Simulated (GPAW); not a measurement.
CdSe (F-43m), treated twice.

The structure is cubic, space group F-43m (No. 216). Conventional cell: a = 6.141 Å, b = 6.141 Å, c = 6.141 Å, α = 90.00°, β = 90.00°, γ = 90.00°. Cd has 4 Se at 2.66 Å nearest. Nearest to Se lie 4 Cd at 2.66 Å. Farther neighbours and most contacts between anions are not listed.

```cif
data_structure
_symmetry_space_group_name_H-M 'P 1'
_symmetry_Int_Tables_number 1
_cell_length_a 4.3420
_cell_length_b 4.3420
_cell_length_c 4.3420
_cell_angle_alpha 60.000
_cell_angle_beta 60.000
_cell_angle_gamma 60.000
_cell_volume 57.88
loop_
_atom_site_label
_atom_site_type_symbol
_atom_site_fract_x
_atom_site_fract_y
_atom_site_fract_z
_atom_site_occupancy
Cd1 Cd 0.00000 0.00000 0.00000 1
Se2 Se 0.75000 0.75000 0.75000 1
```

The cell and positions are those that the Materials Project relaxed with its own functionals (PBE, PBE+U or r2SCAN), kept fixed.

The first (GPAW, G0W0 on PBE, PAW, 4×4×4 mesh, 317 bands, screening to 180 eV, Godby-Needs plasmon pole) moved the gap on the mesh from 0.54 eV to 1.30 eV.

Q: What gap does the second give (GPAW, one-shot HSE06 on PBE, PAW, 4×4×4 mesh, static)?

1.35 eV, that is +0.05 eV from the first. A hybrid holds a fixed share of exchange, and no screening is computed.

The 4×4×4 mesh is coarse for this cell, which bears on the long-range parts of exchange and screening.

Wall times in the study that this comes from, which may hold more runs than are used here (GPAW, CdSe, 2 atoms, cutoff 450 eV), all on 8 MPI ranks of AMD EPYC 9R45 (Zen 5), shared host:

| run | level | k-mesh | bands | screening cutoff | frequencies | wall time |
| --- | --- | --- | --- | --- | --- | --- |
| SCF | PBE | 6×6×6 | – | – | – | 3.9 s |
| states at fixed density | PBE | 4×4×4 | 692 | – | – | 4.9 s |
| G0W0 | PBE | 4×4×4 | 317 | 180 eV | plasmon pole | 72 s |
| hybrid levels | HSE06 on PBE | 4×4×4 | – | – | – | 3.4 s |

Each time is that of one step. Some steps read the files of earlier runs, which need not all be listed here.

[Paths, hosts, dates, memory and timing lines, banners, echoed tables and standing remarks are left out of the program output.]

[Logs are printed without paths, hosts, clocks, repeated set-up lines and the standing remarks that a program may print on its own settings, such as how far it seeks lower states.]

[Runs of the session that timed out or met a known fault of the program may be left out.]

[Hosts, paths, dates, database ids (printed as entryN), source tags and the programs' standing remarks are cut or masked in the printed files.]
